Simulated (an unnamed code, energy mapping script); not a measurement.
# CuH2O2 monolayer: energy mapping under LDA+U (1.5 eV), part 2 of 2

Aim: the exchange couplings of CuH2O2 monolayer from the energies of a few collinear orders, and the ordering temperature that they give.

LDA with U = 1.5 eV on Cu d, ortho-atomic projectors; plane waves, U on orthogonalised atomic orbitals unless named otherwise, collinear spin, no spin–orbit coupling.

So far. Step 6 (Compensated +−−+ start in cell A (20 atoms)): The run ends antiferromagnetic, 7.58 meV a magnetic atom above the parallel order of its cell.

## 7. Order 4: uncompensated +++−, cell A of 20 atoms

This order reverses 1 of the 2 neighbours at 2.96 Å, 1 of the 2 neighbours at 3.36 Å and 1 of the 2 neighbours at 3.47 Å, counted for an average magnetic atom.

Contents of input.yaml:

```yaml
crystal:
  lattice:
    - [5.101347, 2.953667, 0.0]
    - [-0.285296, 5.907334, 0.0]
    - [0.0, 0.0, 20.212658]
  atoms:
    - { symbol: Cu, position: [0.715393, 0.87098775, 0.459876], spin: 1.0 }
    - { symbol: Cu, position: [0.715393, 0.37098775, 0.459876], spin: 1.0 }
    - { symbol: O, position: [0.738151, 0.118166, 0.393905] }
    - { symbol: O, position: [0.738151, 0.618166, 0.393905] }
    - { symbol: O, position: [0.788375, 0.078766, 0.522977] }
    - { symbol: O, position: [0.788375, 0.578766, 0.522977] }
    - { symbol: O, position: [0.288375, 0.078766, 0.477023] }
    - { symbol: O, position: [0.288375, 0.578766, 0.477023] }
    - { symbol: Cu, position: [0.215393, 0.37098775, 0.540124], spin: 1.0 }
    - { symbol: Cu, position: [0.215393, 0.87098775, 0.540124], spin: -1.0 }
    - { symbol: H, position: [0.195528, 0.1021755, 0.43547] }
    - { symbol: H, position: [0.195528, 0.6021755, 0.43547] }
    - { symbol: O, position: [0.238151, 0.118166, 0.606095] }
    - { symbol: O, position: [0.238151, 0.618166, 0.606095] }
    - { symbol: H, position: [0.071031, 0.196173, 0.628945] }
    - { symbol: H, position: [0.071031, 0.696173, 0.628945] }
    - { symbol: H, position: [0.695528, 0.1021755, 0.56453] }
    - { symbol: H, position: [0.695528, 0.6021755, 0.56453] }
    - { symbol: H, position: [0.571031, 0.196173, 0.371055] }
    - { symbol: H, position: [0.571031, 0.696173, 0.371055] }
magnetization:
  spin_polarized: true
kpoints:
  mp_grid: { grid: [5, 5, 1] }
hamiltonian:
  xc: lda
  hubbard:
    sites:
      - { species: Cu, l: d, u_eff: 1.5 }
      - { site: 0, l: d, u_eff: 1.5, starting_ns: [{ spin: up, occupation_matrix: cu1_major }, { spin: down, occupation_matrix: cu1_minor }] }
      - { site: 1, l: d, u_eff: 1.5, starting_ns: [{ spin: up, occupation_matrix: cu1_major }, { spin: down, occupation_matrix: cu1_minor }] }
      - { site: 8, l: d, u_eff: 1.5, starting_ns: [{ spin: up, occupation_matrix: cu5_major }, { spin: down, occupation_matrix: cu5_minor }] }
      - { site: 9, l: d, u_eff: 1.5, starting_ns: [{ spin: up, occupation_matrix: cu5_minor }, { spin: down, occupation_matrix: cu5_major }] }
    projectors: ortho-atomic
    occupation_matrices:
      cu1_major:
        matrix:
          - [0.995, 0.001, 0.001, 0.004, 0.0]
          - [0.001, 0.997, 0.0, -0.002, 0.0]
          - [0.001, 0.0, 0.993, -0.002, 0.0]
          - [0.004, -0.002, -0.002, 0.987, -0.001]
          - [0.0, 0.0, 0.0, -0.001, 0.997]
      cu1_minor:
        matrix:
          - [0.992, -0.001, 0.019, 0.008, -0.001]
          - [-0.001, 0.995, 0.017, -0.002, -0.001]
          - [0.019, 0.017, 0.46, -0.019, 0.042]
          - [0.008, -0.002, -0.019, 0.979, 0.0]
          - [-0.001, -0.001, 0.042, 0.0, 0.993]
      cu5_major:
        matrix:
          - [0.995, -0.001, -0.001, 0.004, 0.0]
          - [-0.001, 0.997, 0.0, 0.002, 0.0]
          - [-0.001, 0.0, 0.993, 0.002, 0.0]
          - [0.004, 0.002, 0.002, 0.987, -0.001]
          - [0.0, 0.0, 0.0, -0.001, 0.997]
      cu5_minor:
        matrix:
          - [0.992, 0.001, -0.019, 0.008, -0.001]
          - [0.001, 0.995, 0.017, 0.002, 0.001]
          - [-0.019, 0.017, 0.46, 0.019, -0.042]
          - [0.008, 0.002, 0.019, 0.979, 0.0]
          - [-0.001, 0.001, -0.042, 0.0, 0.993]
scf:
  occupations: { method: fermi_dirac, width: 0.05 }
output:
  eigenvalues: true
```

The run is started by

```console
dft run input.yaml --threads 4 --pin off --max-ram 8192MiB --backend cpu --events-out ev --progress --plain --runs-dir out
```

Wall time 1.8 min (4 threads of Arm Neoverse V1, shared host); peak memory 2.1 GiB.

The run ends ferrimagnetic, 4.77 meV a magnetic atom above the parallel order of its cell.

## 8. Order 5: parallel, cell B of 10 atoms

The parallel order again, as the reference for this cell.

Contents of input.yaml:

```yaml
crystal:
  lattice:
    - [5.243995, 0.0, 0.0]
    - [-0.142648, 2.953667, 0.0]
    - [0.0, 0.0, 20.212658]
  atoms:
    - { symbol: Cu, position: [0.715393, 0.4573685, 0.459876], spin: 1.0 }
    - { symbol: O, position: [0.738151, 0.974483, 0.393905] }
    - { symbol: O, position: [0.788375, 0.945907, 0.522977] }
    - { symbol: O, position: [0.288375, 0.445907, 0.477023] }
    - { symbol: Cu, position: [0.215393, 0.9573685, 0.540124], spin: 1.0 }
    - { symbol: H, position: [0.195528, 0.399879, 0.43547] }
    - { symbol: O, position: [0.238151, 0.474483, 0.606095] }
    - { symbol: H, position: [0.071031, 0.463377, 0.628945] }
    - { symbol: H, position: [0.695528, 0.899879, 0.56453] }
    - { symbol: H, position: [0.571031, 0.963377, 0.371055] }
magnetization:
  spin_polarized: true
kpoints:
  mp_grid: { grid: [5, 9, 1] }
hamiltonian:
  xc: lda
  hubbard:
    sites:
      - { species: Cu, l: d, u_eff: 1.5 }
      - { site: 0, l: d, u_eff: 1.5, starting_ns: [{ spin: up, occupation_matrix: cu1_major }, { spin: down, occupation_matrix: cu1_minor }] }
      - { site: 4, l: d, u_eff: 1.5, starting_ns: [{ spin: up, occupation_matrix: cu5_major }, { spin: down, occupation_matrix: cu5_minor }] }
    projectors: ortho-atomic
    occupation_matrices:
      cu1_major:
        matrix:
          - [0.995, 0.001, 0.001, 0.004, 0.0]
          - [0.001, 0.997, 0.0, -0.002, 0.0]
          - [0.001, 0.0, 0.993, -0.002, 0.0]
          - [0.004, -0.002, -0.002, 0.987, -0.001]
          - [0.0, 0.0, 0.0, -0.001, 0.997]
      cu1_minor:
        matrix:
          - [0.992, -0.001, 0.019, 0.008, -0.001]
          - [-0.001, 0.995, 0.017, -0.002, -0.001]
          - [0.019, 0.017, 0.46, -0.019, 0.042]
          - [0.008, -0.002, -0.019, 0.979, 0.0]
          - [-0.001, -0.001, 0.042, 0.0, 0.993]
      cu5_major:
        matrix:
          - [0.995, -0.001, -0.001, 0.004, 0.0]
          - [-0.001, 0.997, 0.0, 0.002, 0.0]
          - [-0.001, 0.0, 0.993, 0.002, 0.0]
          - [0.004, 0.002, 0.002, 0.987, -0.001]
          - [0.0, 0.0, 0.0, -0.001, 0.997]
      cu5_minor:
        matrix:
          - [0.992, 0.001, -0.019, 0.008, -0.001]
          - [0.001, 0.995, 0.017, 0.002, 0.001]
          - [-0.019, 0.017, 0.46, 0.019, -0.042]
          - [0.008, 0.002, 0.019, 0.979, 0.0]
          - [-0.001, 0.001, -0.042, 0.0, 0.993]
scf:
  occupations: { method: fermi_dirac, width: 0.05 }
output:
  eigenvalues: true
```

It took 42 s on 4 threads; peak memory 0.92 GiB; 2.7 min of CPU time.

The run ends ferromagnetic. For each magnetic atom its energy differs from the parallel run of the first cell by 0.03 meV, an error that one common reference would have brought in.

## 9. Compensated +− start in cell B (10 atoms)

This order reverses 0 of the 2 neighbours at 2.96 Å, 2 of the 2 neighbours at 3.36 Å and 2 of the 2 neighbours at 3.47 Å, counted for an average magnetic atom.

Changes to input.yaml since step 8:

```diff
@@ -10,3 +10,3 @@
     - { symbol: O, position: [0.288375, 0.445907, 0.477023] }
-    - { symbol: Cu, position: [0.215393, 0.9573685, 0.540124], spin: 1.0 }
+    - { symbol: Cu, position: [0.215393, 0.9573685, 0.540124], spin: -1.0 }
     - { symbol: H, position: [0.195528, 0.399879, 0.43547] }
@@ -26,3 +26,3 @@
       - { site: 0, l: d, u_eff: 1.5, starting_ns: [{ spin: up, occupation_matrix: cu1_major }, { spin: down, occupation_matrix: cu1_minor }] }
-      - { site: 4, l: d, u_eff: 1.5, starting_ns: [{ spin: up, occupation_matrix: cu5_major }, { spin: down, occupation_matrix: cu5_minor }] }
+      - { site: 4, l: d, u_eff: 1.5, starting_ns: [{ spin: up, occupation_matrix: cu5_minor }, { spin: down, occupation_matrix: cu5_major }] }
     projectors: ortho-atomic
```

Wall time 44 s (4 threads); peak memory 0.93 GiB.

The run ends antiferromagnetic, 4.81 meV a magnetic atom above the parallel order of its cell.

## 10. From energies to couplings

Each energy difference is a sum of couplings weighted by the pairs that the order reverses. A few near shells are fitted to the differences by least squares. Energies are those extrapolated to zero occupation width, not the free energies F.

The orders that converged (zero: parallel moments in the same cell):

```csv
order,atoms,energy (meV a magnetic atom),moments (μB),moments kept as typed,"opposed neighbours at 2.96, 3.36, 3.47 Å"
parallel in cell A,20,0.00,0.60,yes,"0, 0, 0"
compensated +−+− in cell A,20,6.67,0.59,yes,"2, 2, 0"
compensated +−−+ in cell A,20,7.58,0.59,yes,"2, 0, 2"
uncompensated +++− in cell A,20,4.77,0.58 to 0.60,yes,"1, 1, 1"
parallel in cell B,10,0.00,0.60,yes,"0, 0, 0"
compensated +− in cell B,10,4.81,0.59,yes,"0, 2, 2"
```

Fitted to E = −Σ J e·e over ordered pairs of unit vectors (J > 0 favours parallel moments):

```csv
pair,distance (Å),neighbours,J (meV)
Cu–Cu,2.96,2,1.18
Cu–Cu,3.36,2,0.488
Cu–Cu,3.47,2,0.715
```

Limits of this fit: near shells that these orders cannot separate enter the values.

## 11. Summary of results

```json
{"lowest order tried": "parallel", "largest fitted value (a combination of shells), Cu–Cu at 2.96 Å": "1.18 meV"}
```

In words: Of the orders tried, CuH2O2 monolayer prefers parallel moments under LDA+U (1.5 eV). The largest fitted coupling is the Cu–Cu pair at 2.96 Å, ferromagnetic at 1.2 meV, across a ligand at about 96°. A ferromagnetic sign on a path near 90° is what the Goodenough–Kanamori rules expect, though these runs do not test the mechanism. The orders also reverse pairs at 5.24, 5.30 and 5.50 Å, which are not fitted, so the fitted values hold their part too. No fitted order reverses the pairs at 5.89 Å, so their coupling is unknown and is set to zero in the model. The 4 differences hold only 3 independent equations for a pair model, so the fit of 3 couplings has none to spare and its small miss tests the pair form alone. In the fitted orders moments change by up to 3.5 % against the parallel run of the same cell, so their size stays put. With a near shell that the orders cannot separate, no temperature is given.

[Logs and program files are shortened in this print: banners, set-up blocks, solver, clock and traceback lines can be left out without a mark of their own.]

[Logs are printed without paths, hosts, clocks, repeated set-up lines and the standing remarks that a program may print on its own settings, such as how far it seeks lower states.]

[Hosts, paths, dates, database ids (printed as entryN), source tags and the programs' standing remarks are cut or masked in the printed files.]

[Where a cell is said to come from a database of computed structures, the database is the Materials Project.]
